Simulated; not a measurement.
# F_N (−1) in a 126-atom cell of Si3N4 (P6_3/m), part 2 of 2

Wanted: the geometry of F_N at charge −1 in Si3N4 (P6_3/m), and the states that it brings. We take a cell of 126 host atoms with 1 N taken out and 1 F put in.

Plane-wave PAW DFT, PBEsol; relaxation and single points of a defect supercell at fixed charge in a uniform background.

So far. Step 2 (Relaxation, PBEsol): Among the bonds that opened: Si101–F83 1.74 to 2.72 Å.

**3. Single point on the relaxed structure**

Level of this step: plane-wave PAW DFT, PBEsol; single point of a charged defect supercell on the structure relaxed with PBEsol; PAW set soft_1.

The relaxed structure is kept and the sampling changed to a 2×2×2 shifted mesh. This run also reports how far each state near the gap is spread, and the spin density at the nuclei.

The sampling is now a 2×2×2 shifted mesh.

qm1_M1.point/input.yaml reads:

```yaml
crystal:
  checkpoint: "../qm1_M1.relax.run"
  host: checkpoint
total_charge: -1
basis:
  ecutwfc: 420
  xc_grid: 2
hamiltonian:
  xc: pbesol
  pseudopotentials: { kind: paw, paw: { folder: soft_1 }, xc_functional: pbe }
kpoints:
  mp_grid: { grid: [2, 2, 2], shift: [0.5, 0.5, 0.5] }
magnetization:
  spin_polarized: true
  initial_magnetization: 1
  spin_locking: { lock_magnetization: hard }
scf:
  occupations: { method: fermi_dirac, width: 0.01 }
  max_iter: 100
output:
  forces: true
  eigenvalues: true
  charged_corrections:
    epsilon: [4.29, 4.29, 4.37]
    static_epsilon: [8.29, 8.29, 8.25]
    defect_position: [0.576408, 0.453208, 0.583333]
  eigenstates: { localisation: true }
  populations: true
  efg: {}
checkpoint:
  read: "../qm1_M1.relax.run"
  write: "../qm1_M1.point.run"
  compress: false
  write_wavefunctions: false
  write_every: 100000
```

The run is started by

```console
$ dft run input.yaml --threads 8 --pin off --max-ram 22609MiB --backend cpu --events-out ev --progress --plain --runs-dir out
```

Numbers of over 12 decimals in the logs are rounded to 6 here.

The log of the run:

```text
[...]
crystal.checkpoint: the structure is that of <dir>, a `relax` run, at its step 24: its result, under pbesol at a charge of -1 e; 126 atoms read, 0 with a starting moment; crystal.structure_sha256 for this input is
[...]
Crystal: 126 atoms, lattice volume = 1318.628 Å³
Basis set: ecut = 420 eV, 25805 PW (Γ), exchange–correlation on 180×180×120 points (8 copies of the dense FFT grid, shifted against one another)
Bands: 416, of which v1, the nominal top of the filled ones, is band 290 counted from 1 (289 counted from 0)
Symmetry: 1 space group operations
[...]
k-points: 4 of 8 (time reversal used)
[...]
Stability of the state it starts from, as read at its close in the collinear treatment: not read negative (Ritz values of 1 − χ₀K, real part plus size of imaginary part, from 1.1 to 1.4, by its mixing steps under no symmetry); [...]
Starting moments: Σ|m| = 1 μB on 126 of 126 sites; this step starts from the density that it was given
[...]
iter 1 solved again at ethr=1.42e-7 eV; its pass at ethr=3.10e-3 eV (dr2=8.23e-4 eV) is discarded
[...]
SCF iter   5: F=-61370.431608 eV  HF=-61370.431608 eV  |F-HF|=1.34e-9  |Δ(HF+E_count)|=   1.77e-8  Δρ=2.58e-7 (↑2.46e-7 ↓2.58e-7)  dr2=3.46e-9  dr2_m=3.32e-11  M=1.000 μB ∫|m|=1.061 μB  ethr=3.70e-12  ⟨swp⟩=3.0  Hψ=7416  notcnv=0
SCF 1 converged in 5 iterations: F = -61370.431608 eV  dr2 = 3.46e-9
[...]
SCF converged after 5 iterations
Magnetization: 1.0000 μB (290.0000 up, 289.0000 down)
Absolute magnetization: 1.0635 μB (∫|ρ↑−ρ↓|, with the PAW one-centre terms)
[...]
Per-site moments (μB) at R_I (Å): [(3.622664357326327e-5, 0.714205), (2.9216227506369093e-5, 0.715965), (1.3970839760346733e-5, 0.714683), [... 123 left out ...]
Free energy (F): -61370.431608 eV
[...]
Internal energy: -61370.431608 eV  (E = F + TS)
E sigma→0 (E₀):  -61370.431608 eV
Fermi energy:    10.560303 (↑ 11.166404, ↓ 9.613191) eV
[...]
--- Forces (eV/Å), atoms counted from 1 ---
  atom   1  Si    -0.00031006     0.00074269    -0.00135708
  atom   2  Si     0.00141206    -0.00167715    -0.00210117
  [... 53 atoms left out ...]
  atom  56  Si     0.00013102     0.00167948     0.00685307
  [... 2 atoms left out ...]
  atom  59  Si     0.00240507     0.00920488    -0.00106801
  [... 2 atoms left out ...]
  atom  62  N     -0.00369104    -0.00172445    -0.00256874
  [... 3 atoms left out ...]
  atom  66  N      0.00005212     0.00063990     0.00225269
  [... 7 atoms left out ...]
  atom  74  N     -0.00160716     0.00038966     0.00014742
  [... 6 atoms left out ...]
  atom  81  N      0.00254582     0.00332807    -0.00299281
  [... 1 atom left out ...]
  atom  83  F     -0.00898359    -0.00613239     0.00689017
  [... 17 atoms left out ...]
  atom 101  Si    -0.00240147    -0.00233461    -0.00338389
  [... 6 atoms left out ...]
  atom 108  N      0.00108863    -0.00301838     0.00166918
  [... 14 atoms left out ...]
  atom 123  N     -0.00095645    -0.00116606    -0.00139721
  [... 3 atoms left out ...]
  max |Σ_I F_I| component: 1.07e-5 eV/Å
--- PAW observables at the nuclei: V_zz in 10²¹ V/m², potentials from the cell's mean, atoms counted from 1 ---
  [... 110 lines on atoms farther from the defect left out ...]
  atom  56  Si V_zz =    -2.673448   η = 0.8155   by run symmetry: allowed
            electrostatic potential = -1359.510599 V   contact ρ = 12822.801407 e/Å³   contact ρ_s (e/Å³): all electrons +2.903542, valence +2.947617
  [... 4 lines on atoms farther from the defect left out ...]
  atom  59  Si V_zz =    +3.315068   η = 0.3980   by run symmetry: allowed
[...]
atom  62  N  V_zz =    -5.116947   η = 0.1353   by run symmetry: allowed
[...]
atom  66  N  V_zz =    -4.802954   η = 0.2192   by run symmetry: allowed
[...]
atom  74  N  V_zz =    -4.565759   η = 0.3560   by run symmetry: allowed
[...]
atom  81  N  V_zz =    -4.230275   η = 0.1410   by run symmetry: allowed
[...]
atom  83  F  V_zz =    +8.119921   η = 0.8028   by run symmetry: allowed
[...]
atom 101  Si V_zz =    -3.752781   η = 0.8001   by run symmetry: allowed
[...]
atom 108  N  V_zz =    -5.020746   η = 0.2359   by run symmetry: allowed
[...]
atom 123  N  V_zz =    -4.453278   η = 0.1533   by run symmetry: allowed
[...]
F Makov-Payne    = n/a  (the rows are of the electrons' constant alone; dft place-levels tells what screens the charge)
[...]
--- Band table (eV; the first three rows and the last of 8) ---
[...]
[... further k-points left out ...]
--- Löwdin populations: 126 sites ---
  site symbol       q [e]    m [muB]
     0     Si      2.6493     0.0001
     1     Si      2.6564     0.0002
  [... 53 atoms left out ...]
    55     Si      2.9132     0.1953
  [... 2 atoms left out ...]
    58     Si      2.8445     0.3125
  [... 2 atoms left out ...]
    61      N      5.8982     0.0161
  [... 3 atoms left out ...]
    65      N      5.8980     0.0287
  [... 7 atoms left out ...]
    73      N      5.8809    -0.0021
  [... 6 atoms left out ...]
    80      N      5.8896     0.0523
  [... 1 atom left out ...]
    82      F      7.3980     0.0285
  [... 17 atoms left out ...]
   100     Si      3.1750     0.1034
  [... 6 atoms left out ...]
   107      N      5.8828     0.0110
  [... 14 atoms left out ...]
   122      N      5.8896     0.0171
  [... 3 atoms left out ...]
  spilling = 0.014142 (of n_electrons = 579.000000)
```

It took 4.6 min on 8 threads of Arm Neoverse V2, shared host; peak memory 16 GiB; 32 min of CPU time.

Under PBEsol at a 2×2×2 shifted mesh the largest force component on this structure is 0.01 eV/Å.

States next to the filling edge at the first k-point, on the run's own zero (eigenstates.tsv). The participation number counts the atoms that a state is spread over, of 126; bands count from 0.

```
spin  band  energy (eV)  occupation  participation  largest share on  share
down   283        7.673        1.00           34.8               N20   0.08
down   284        7.720        1.00           35.1               N61   0.07
down   285        7.817        1.00           31.8               N20   0.08
down   286        7.856        1.00           51.4               N24   0.07
down   287        7.934        1.00           33.3               N62   0.08
down   288        8.250        1.00           12.9             Si101   0.18
down   289       10.955        0.00            8.9              Si59   0.23
down   290       12.298        0.00           19.5             Si101   0.14
down   291       12.640        0.00           96.3              Si46   0.02
down   292       12.726        0.00           91.3             Si101   0.04
down   293       12.740        0.00          102.0               Si3   0.03
  up   284        7.712        1.00           37.3               N22   0.05
  up   285        7.789        1.00           32.3              N103   0.07
  up   286        7.847        1.00           59.7               N24   0.06
  up   287        7.915        1.00           36.9              N104   0.07
  up   288        8.079        1.00           16.8              N108   0.16
  up   289       10.165        1.00            8.8              Si59   0.23
  up   290       12.162        0.00           15.9              Si56   0.15
  up   291       12.631        0.00           97.9              Si46   0.02
  up   292       12.671        0.00           74.3             Si101   0.05
  up   293       12.726        0.00          103.1              Si87   0.03
  up   294       12.919        0.00          100.8              Si55   0.02
```

Under PBEsol at the first k-point of a 2×2×2 shifted mesh, the highest filled state is spin up, spread over 9 of 126 atoms, and the lowest empty one, 0.79 eV above it, is spin down, spread over 9 of 126 atoms.

Löwdin populations of the atoms near the centre, and their excess over far atoms of the same element, which can also hold differences between inequivalent host sites (the log counts sites from 0):

```csv
atom,distance from the centre (Å),electrons,excess
F83,1.35,7.398,-
Si101,1.52,3.175,0.526
Si56,1.62,2.913,0.264
Si59,1.75,2.844,0.195
N74,2.65,5.881,-0.027
N108,2.74,5.883,-0.025
N62,2.81,5.898,-0.010
N123,2.82,5.890,-0.018
```

The largest moments in the atoms' spheres: Si59 0.06, Si56 0.05, N81 0.04, N116 0.03, F83 0.03, N66 0.02 μB.

Contact couplings A = (2/3) μ0 ge μB gN μN ρs / (2S h), for each element's most abundant magnetic isotope:

```csv
atom,isotope,distance from the centre (Å),contact spin density (e/Å³),A (MHz)
Si59,29Si,1.75,3.35,-441.0
Si56,29Si,1.62,2.90,-382.4
Si101,29Si,1.52,-0.558,73.5
Si12,29Si,4.46,0.336,-44.2
N81,14N,2.91,0.687,32.9
F83,19F,1.35,0.0452,28.2
Si96,29Si,4.41,0.162,-21.4
N116,14N,2.94,0.348,16.7
Si17,29Si,4.44,0.126,-16.7
N125,14N,2.92,0.297,14.2
```

From the caveats of place-levels on the PBEsol run of this state at a 2×2×2 shifted mesh, each cut to its opening words:

- charge −1 (1 μB): flagged: stability check not made

**4. Outcome**

```yaml
charge: −1
total_moment: 1.00 μB, locked in the input
energy_gained_in_the_first_finished_relaxation_of_this_state_as_set_up: 10.10 eV, from the randomly displaced start
largest_displacement_from_the_ideal_sites: 1.35 Å
neighbours_of_f83: Si 1.76, Si 1.89, N 2.29, N 2.31, N 2.32, Si 2.41, Si 2.45 Å
correction_by_place_levels_image_charge_and_alignment_pbesol: 0.17 eV
move_of_f83_off_its_site: 1.35 Å
highest_filled_state_at_the_first_k_point: spin up, spread over 9 of 126 atoms
lowest_empty_state_at_the_first_k_point: 0.79 eV above it, spin down, spread over 9 of 126 atoms
largest_contact_hyperfine_coupling: -441 MHz (29Si, Si59)
```

At charge −1 the cell relaxes by 10.10 eV from its start (a figure that depends in part on that start) in its first finished relaxation; after the last one (PBEsol) atoms stand up to 1.35 Å from the ideal sites; at the first k-point the highest filled state is spread over 9 of 126 atoms and the lowest empty one lies 0.79 eV above it. place-levels (PBEsol) holds charge −1 at 1 μB, and puts (0/−1) at 3.04 eV above the valence top, with a gap of 4.19 eV. The energy fell by 10.100 eV from the randomly displaced start; against the sites as typed, F83 ends farthest off, by 1.35 Å, once the mean shift is taken out. F83 ends 1.35 Å from where it was put, so the defect's name tells the start alone. Against a neutral run at the same places, place-levels reads the difference in charge as narrow (1.33 Å where it is widest against the cell, wide from 1.51 Å); the carrier so read can be that of either run. Limits: the images are only 8.7 Å apart; PBEsol makes the gap too small and tends to spread out bound carriers.

[Logs are printed without paths, hosts, clocks, repeated set-up lines and the standing remarks that a program may print on its own settings, such as how far it seeks lower states.]

[Hosts, paths, dates, database ids (printed as entryN), source tags and the programs' standing remarks are cut or masked in the printed files.]

[A defect's name tells the site on which it was built; relaxed atoms can leave that site.]

[For some hosts the program warned that the k-mesh of the response run may be too coarse for force constants and the static dielectric constant; such warnings are not shown here.]
